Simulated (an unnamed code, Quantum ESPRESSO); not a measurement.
# AgI (F-43m): Raman and infrared activity

Which lines does AgI (F-43m) show in Raman and infrared spectra?

Method: DFT LDA, scalar-relativistic, plane waves, PseudoDojo norm-conserving pseudopotentials, in Quantum ESPRESSO 8.0 development, patched.

Most raw output is cut from this account.

The database entry behind the starting cell differs from later determinations by our own check (about 0.3 % short), so it need not match the best structure at ambient conditions.

## 1. Set-up

Symmetry: F-43m, No. 216, cubic system. The conventional cell has a = 6.473 Å, b = 6.473 Å, c = 6.473 Å, α = 90.00°, β = 90.00°, γ = 90.00°. Ag has 4 I at 2.80 Å nearest. Nearest to I lie 4 Ag at 2.80 Å. Farther neighbours and most contacts between anions are not listed.

## 2. A first look

Before anything dear is run, a loose run with smearing shows whether this is a metal and how far the cell is from rest.

File probe.in:

```
&control
   calculation = 'scf'
   prefix = 'x'
   outdir = './tmp'
   pseudo_dir = './pseudo'
   tprnfor = .true.
   tstress = .true.
   verbosity = 'high'
/
&system
   ibrav = 2
   celldm(1) = 12.2321972
   nat = 2
   ntyp = 2
   ecutwfc = 78.0
   occupations = 'smearing'
   smearing = 'gaussian'
   degauss = 0.01
/
&electrons
   conv_thr = 1.0d-07
   mixing_beta = 0.7
   electron_maxstep = 100
/
ATOMIC_SPECIES
 Ag    107.8682  Ag.upf
 I     126.9045  I.upf
ATOMIC_POSITIONS crystal
 Ag     0.000000000   0.000000000   0.000000000
 I      0.250000000   0.250000000   0.250000000
K_POINTS automatic
 6 6 6 0 0 0
```

Started as:

```bash
$ OMP_NUM_THREADS=1 mpirun -n 4 pw.x -nk 4 -in probe.in > probe.out
```

Read from the output:

```yaml
volume_per_atom: 33.90 Å³
pressure: -2.058 GPa
gap_on_the_k_mesh: 1.052 eV
```

A gap of 1.1 eV opens on this mesh, so the crystal is taken as an insulator; the start stands at -2.1 GPa.

## 3. Relaxing the cell and atoms

Frequencies change by per cents with a per cent of volume, so the structure is first brought to rest at this level of theory.

File relax.in:

```
&control
   calculation = 'vc-relax'
   prefix = 'x'
   outdir = './tmp'
   pseudo_dir = './pseudo'
   tprnfor = .true.
   tstress = .true.
   forc_conv_thr = 2.0d-05
   etot_conv_thr = 1.0d-07
   nstep = 40
/
&system
   ibrav = 2
   celldm(1) = 12.2321972
   nat = 2
   ntyp = 2
   ecutwfc = 78.0
   occupations = 'fixed'
   nbnd = 15
/
&electrons
   conv_thr = 1.0d-11
   mixing_beta = 0.7
   electron_maxstep = 100
/
&ions
/
&cell
   press_conv_thr = 0.2
/
ATOMIC_SPECIES
 Ag    107.8682  Ag.upf
 I     126.9045  I.upf
ATOMIC_POSITIONS crystal
 Ag     0.000000000   0.000000000   0.000000000
 I      0.250000000   0.250000000   0.250000000
K_POINTS automatic
 6 6 6 0 0 0
```

Started as:

```bash
$ OMP_NUM_THREADS=1 mpirun -n 4 pw.x -nk 4 -in relax.in > relax.out
```

The steps of the relaxation:

```
step  energy less that of the first step (eV)  largest force (eV/Å)  pressure (GPa)  volume (Å³)
   1                                   0.0000                0.0000           -2.11        67.80
   2                                  -0.0087                0.0000           -1.75        67.08
   3                                  -0.0186                0.0000           -1.16        66.00
   4                                  -0.0255                0.0000           -0.20        64.40
   5                                  -0.0257                0.0000            0.01        64.09
   6                                  -0.0257                0.0000            0.00        64.10
   7                                  -0.0229                0.0000           -0.11        64.10
```

```
conventional cell, symmetrised  before  after  change
                         a (Å)   6.473  6.353  -1.9 %
                         b (Å)   6.473  6.353  -1.9 %
                         c (Å)   6.473  6.353  -1.9 %
              volume (Å³/atom)   33.90  32.05  -5.5 %
```

The relaxed structure:

```
Ag I
1.0
    -3.17653    0.00000    3.17653
     0.00000    3.17653    3.17653
    -3.17653    3.17653    0.00000
Ag I
1 1
Direct
  0.00000 0.00000 0.00000
  0.25000 0.25000 0.25000
```

The last row of the table of steps is pw.x's closing run on a basis chosen anew for the final cell, so its energy can jump.

This step gave:

```
volume per atom   : 32.05 Å³
pressure          : -0.1050 GPa
gap on the k-mesh : 1.054 eV
```

The volume changes by -5.5 % from the cell with which this run began.

## 4. Relaxing the cell and atoms

A variable-cell run keeps the plane waves of its start, so its end shows a stress on a fresh basis; a second run from that cell removes it.

Edit relax.in of step 3 so:

```diff
@@ -13,3 +13,3 @@
    ibrav = 2
-   celldm(1) = 12.2321972
+   celldm(1) = 12.00552798
    nat = 2
```

Little changed from the start: no atom moved by 0.005 Å and no cell edge by 0.1 %.

The last row of the table of steps is pw.x's closing run on a basis chosen anew for the final cell, so its energy can jump.

Numbers from this step:

* volume per atom: 31.98 Å³
* pressure: -0.007000 GPa

The volume changes by -0.2 % from the cell with which this run began.

## 5. Ground state

Perturbation theory inherits every error of the wavefunctions, so the threshold is set near the limit of the arithmetic. With a gap, occupations are fixed, which also allows the response to an electric field.

File scf.in:

```
&control
   calculation = 'scf'
   prefix = 'x'
   outdir = './tmp'
   pseudo_dir = './pseudo'
   tprnfor = .true.
   tstress = .true.
/
&system
   ibrav = 2
   celldm(1) = 11.99605062
   nat = 2
   ntyp = 2
   ecutwfc = 78.0
   occupations = 'fixed'
   nbnd = 15
/
&electrons
   conv_thr = 1.0d-12
   mixing_beta = 0.7
   electron_maxstep = 100
/
ATOMIC_SPECIES
 Ag    107.8682  Ag.upf
 I     126.9045  I.upf
ATOMIC_POSITIONS crystal
 Ag     0.000000000   0.000000000   0.000000000
 I      0.250000000   0.250000000   0.250000000
K_POINTS automatic
 6 6 6 0 0 0
```

Started as:

```bash
$ OMP_NUM_THREADS=1 mpirun -n 4 pw.x -nk 4 -in scf.in > scf.out
```

The cell stands at -0.0070 GPa, close enough for phonons.

## 6. Zone-centre response

At q = 0 one unit cell holds all displacements; symmetry groups them into irreducible representations that are solved one by one. The response to a field gives ε∞ and the Born charges, which polar modes need. Third-order response adds the Raman tensors.

File ph.in:

```
phonons
&inputph
   prefix = 'x'
   outdir = './tmp'
   fildyn = 'g.dyn'
   tr2_ph = 1.0d-18
   epsil = .true.
   lraman = .true.
   elop = .true.
/
0.000000000000 0.000000000000 0.000000000000
```

Started as:

```bash
$ OMP_NUM_THREADS=1 mpirun -n 4 ph.x -nk 4 -in ph.in > ph.out
```

This step gave:

```yaml
miss_of_the_charge_sum_rule: 0.06542 e
largest_acoustic_frequency_at_the_zone_centre_before_the_sum_rule: 1.31 cm⁻¹
highest_optical_zone_centre_mode_no_lo_to_term: 119.0 cm⁻¹
lowest_optical_zone_centre_mode: 119.0 cm⁻¹
mean_high_frequency_dielectric_constant: 6.816
largest_born_charge_in_size_third_of_the_trace: 1.310 e
```

Born charge (rows field, columns displacement), before the sum rule (e), principal values of the symmetric part by kind of site:

```
atom  atoms with these values    low  middle   high   mean
 Ag1                        1   1.24    1.24   1.24   1.24
  I2                        1  -1.31   -1.31  -1.31  -1.31
```

In full for I2:

```
-1.31  0.00  0.00
 0.00 -1.31  0.00
 0.00  0.00 -1.31
```

High-frequency dielectric tensor:

```
6.82 0.00 0.00
0.00 6.82 0.00
0.00 0.00 6.82
```

The acoustic modes at Γ come out as far as 1.3 cm⁻¹ from zero, where they should vanish, a small numerical error; the Born charges miss their sum rule by 0.065 e, too much: mesh or cutoff is short for the field response.

## 7. Zone-centre analysis

A rigid shift of the crystal must cost nothing, but grids and finite bases break this; the acoustic sum rule is imposed before the matrix is diagonalised again. With Born charges the intensities follow, and the static dielectric tensor.

File dynmat.in:

```
&input
   fildyn = 'g.dyn'
   asr = 'simple'
   fileig = 'dynmat.eig'
   lperm = .true.
/
```

Started as:

```bash
$ dynmat.x -in dynmat.in > dynmat.out
```

This step gave:

```
mean static dielectric constant : 8.335
```

Unit eigenvectors of the mass-weighted matrix after the sum rule; no LO-TO term. Modes at Γ, with each element's share of the kinetic energy:

```
mode  frequency (cm⁻¹)  symmetry  Ag %  I %
   1               0.0  acoustic    46   54
   2               0.0  acoustic    46   54
   3               0.0  acoustic    46   54
   4             119.0        T2    54   46
   5             119.0        T2    54   46
   6             119.0        T2    54   46
```

Displacements in mode 5 (119.0 cm⁻¹), the largest set to 1:
```
Ag1  0.00  0.00  1.00
I2   0.00  0.00 -0.85
```

Degenerate modes summed, no LO-TO term. Infrared lines, with heights relative to the strongest:

```
position (cm⁻¹)  lines merged  label  IR intensity, relative
            119             3     T2                     100
```

Degenerate modes summed. Lines of the Raman spectrum (strongest = 100):

```
position (cm⁻¹)  lines merged  label  Raman activity, relative
            119             3     T2                       100
```

Static dielectric tensor (ions relaxed, fixed cell):

```
8.34 0.00 0.00
0.00 8.34 0.00
0.00 0.00 8.34
```

The rule moves no optical mode by more than 0.1 cm⁻¹.

## 8. Sum rules set otherwise (asr no)

Without the rule the raw error of the acoustic modes shows.

File dynmat.in:

```
&input
   fildyn = 'g.dyn'
   asr = 'no'
   fileig = 'dynmat.eig'
   lperm = .true.
/
```

Started as:

```bash
$ dynmat.x -in dynmat.in > dynmat.out
```

This step gave:

* mean static dielectric constant: 8.329

Zone-centre frequencies as printed; negative means imaginary. Modes:

```
mode  frequency (cm⁻¹)
   1              1.31
   2              1.31
   3              1.31
   4               119
   5               119
   6               119
```

Against the first rule no mode moves by more than 1.4 cm⁻¹.

## 9. Sum rules set otherwise (asr crystal)

The rule can be imposed in more than one way; the choices should agree where the raw error is small.

File dynmat.in:

```
&input
   fildyn = 'g.dyn'
   asr = 'crystal'
   fileig = 'dynmat.eig'
   lperm = .true.
/
```

Started as:

```bash
$ dynmat.x -in dynmat.in > dynmat.out
```

Read from the output:

- mean static dielectric constant: 8.335

Zone-centre frequencies as printed; negative means imaginary. Modes:

```
mode  frequency (cm⁻¹)
   1                 0
   2                 0
   3                 0
   4               119
   5               119
   6               119
```

Against the first rule no mode moves by more than 0.1 cm⁻¹.

## 10. Modes along a direction of q (1 0 0)

A longitudinal polar mode sets up a macroscopic field that stiffens it; the term hangs on the direction from which q goes to zero.

File dynmat.in:

```
&input
   fildyn = 'g.dyn'
   asr = 'simple'
   fileig = 'dynmat.eig'
   q(1) = 1.0
   q(2) = 0.0
   q(3) = 0.0
/
```

Started as:

```bash
$ dynmat.x -in dynmat.in > dynmat.out
```

Read from the output:

```
highest mode moved by the LO-TO term : 131.6 cm⁻¹
```

Zone-centre frequencies as printed; negative means imaginary. Modes:

```
mode  frequency (cm⁻¹)
   1                 0
   2                 0
   3                 0
   4               119
   5               119
   6             131.6
```

The field moves one mode, from 119 to 132 cm⁻¹; the others stay.

## 11. A second program

The same cell goes through another code at the same cutoff. The files are of one family, but the unnamed code's library holds files of its own making for some heavy elements, so those for I may differ. Its k mesh is centred on Γ.

This step: DFT LDA, scalar-relativistic, plane waves, norm-conserving pseudopotentials of its library (PseudoDojo's, some remade) (unnamed code).

File input.yaml:

```yaml
crystal:
  lattice:
    - [-3.1740183056, 0.0, 3.1740183056]
    - [0.0, 3.1740183056, 3.1740183056]
    - [-3.1740183056, 3.1740183056, 0.0]
  atoms:
    - { symbol: Ag, position: [0.0, 0.0, 0.0] }
    - { symbol: I, position: [0.25, 0.25, 0.25] }
kpoints:
  mp_grid: { grid: [6, 6, 6] }
hamiltonian:
  xc: lda
  pseudopotentials: { kind: nc, accuracy: standard }
scf:
  occupations: { method: fixed }
output:
  eigenvalues: true
basis:
  ecutwfc: 1061.244
phonons:
  method: dfpt
  dielectric: true
  rigid_motions: translations
  raman: true
```

Started as:

```bash
$ dft run input.yaml --threads 4 --pin off --max-ram 8192MiB --backend cpu --events-out ev --progress --plain --runs-dir out
```

Elapsed: 1.9 min, on 4 threads; peak memory 1.6 GiB.

Numbers from this step:

- gap on the k-mesh: 1.053 eV
- sum-rule residual before enforcement: 1.36e-4 eV/Å²
- miss of the charge sum rule: 0.001050 e
- estimated error of the dielectric tensor: 0.01604
- estimated error of the Born charges: 0.02071 e
- highest optical zone-centre mode (no LO-TO term): 116.5 cm⁻¹
- lowest optical zone-centre mode: 116.5 cm⁻¹
- mean high-frequency dielectric constant: 5.929
- largest Born charge in size (third of the trace): 1.181 e
- mean static dielectric constant: 7.286
- highest mode moved by the LO-TO term: 129.1 cm⁻¹

Transverse modes. Lines of the infrared spectrum (strongest = 100):

```
position (cm⁻¹)  label  IR intensity ((D/Å)²/amu), degenerate modes summed, relative
            116     T2                                                           100
```

Activity x (w_L - w)^4 (n + 1)/w, 532 nm, 300 K. Raman lines, with heights relative to the strongest:

```
position (cm⁻¹)  label  Stokes intensity, strongest 100
            116     T2                              100
```

The log warns that the force constants on this k mesh are to be taken as unconverged.

## 12. Side by side: QE PseudoDojo and the unnamed code, library NC

Numbers from this step:

| Item | Value |
| --- | --- |
| root-mean-square difference | 2.56 cm⁻¹ |
| largest difference | 2.56 cm⁻¹ |

Frequencies side by side, by row:

```
q (reciprocal lattice)  mode  QE PseudoDojo (cm⁻¹)  unnamed, library NC (cm⁻¹)
                 0 0 0     1                     0                          0
                 0 0 0     2                     0                          0
                 0 0 0     3                     0                          0
                 0 0 0     4                   119                      116.5
                 0 0 0     5                   119                      116.5
                 0 0 0     6                   119                      116.5
```

The two runs side by side. Further quantities:

```
                                                                               quantity  QE PseudoDojo  unnamed, library NC
                                                                                mean ε∞          6.816               5.929
largest Born charge in size (e; the first before, the second after the charge sum rule)           1.31               1.181
                                                       summed IR intensity ((D/Å)²/amu)          1.936               1.657
                                                         summed Raman activity (Å⁴/amu)          119.6               113.6
```

At the zone centre the largest difference (acoustic modes at Γ apart) is 2 % of the highest mode; ε∞ differs by 15 %.

## 13. Summary of results

| Quantity | Value |
| --- | --- |
| space group after relaxation | F-43m |
| volume per atom | 32.0 Å³ |
| gap on the k-mesh | 1.05 eV |
| highest optical zone-centre mode (no LO-TO term) | 119.0 cm⁻¹ |
| highest mode moved by the LO-TO term (probably not converged in the k mesh) | 131.6 cm⁻¹ |
| mean high-frequency dielectric constant (probably not converged in the k mesh) | 6.82 |
| largest Born charge in size (third of the trace) (probably not converged in the k mesh) | 1.31 e |
| mean static dielectric constant (probably not converged in the k mesh) | 8.34 |
| imaginary optical modes at the zone centre (no q mesh in this session) | none |
| largest difference from the unnamed code, library NC | 2.56 cm⁻¹ |

The largest Raman activity of AgI (F-43m) lies at 119 cm⁻¹ and the strongest infrared line at 119 cm⁻¹ (transverse modes). At the LDA level the optical modes of AgI (F-43m) at the zone centre (no LO-TO term) lie at 119 cm⁻¹. Along the directions run, the highest mode that the macroscopic field moves lies at 132 cm⁻¹. Lattice motion raises the mean dielectric constant from 6.816 to 8.335. The Born charges miss their sum rule by 0.065 e, a sign that the k mesh or the cutoff is short for the field response. The Raman intensities rest on static tensors of the transverse modes; green light lies near or above this gap, where resonance changes them. ε∞, the Born charges and what follows from them are probably not converged in the k mesh. The Lyddane-Sachs-Teller relation holds: (ωLO/ωTO)² is 1.22 and ε₀/ε∞ is 1.22. QE PseudoDojo and the unnamed code, library NC differ by 2.6 cm⁻¹ in the root mean square and by 2.6 cm⁻¹ at most, 2.2 % of the highest mode compared (acoustic modes at Γ left out). The mean ε∞ is 6.816 against 5.929: the first is summed on the ground state's k mesh, while the unnamed code refines the mesh of its field response, and the potentials differ. These are harmonic frequencies at zero temperature: anharmonic shifts and linewidths and thermal expansion are left out. Spin-orbit coupling is left out, which can matter for the heavy elements here. The relaxation ran at 78 Ry, under the 86 Ry recommended for these files; the stress of so short a basis can leave the cell about one per cent too small. The unnamed code warns that the cutoff lies 9 % under the one recommended for these files; agreement at one cutoff is not convergence. The unnamed code's log warns that force constants on this k mesh are to be taken as unconverged, an error that the frequencies of both programs share. The build is a development version in which the Raman tensors of release 7.5 are mended; dynmat.x leaves out the electro-optic term of LO lines.

[Host names and launcher messages were left out of these logs when they were recorded.]

[Logs are printed without paths, hosts, clocks, repeated set-up lines and the standing remarks that a program may print on its own settings, such as how far it seeks lower states.]

[Hosts, paths, dates, database ids (printed as entryN), source tags and the programs' standing remarks are cut or masked in the printed files.]
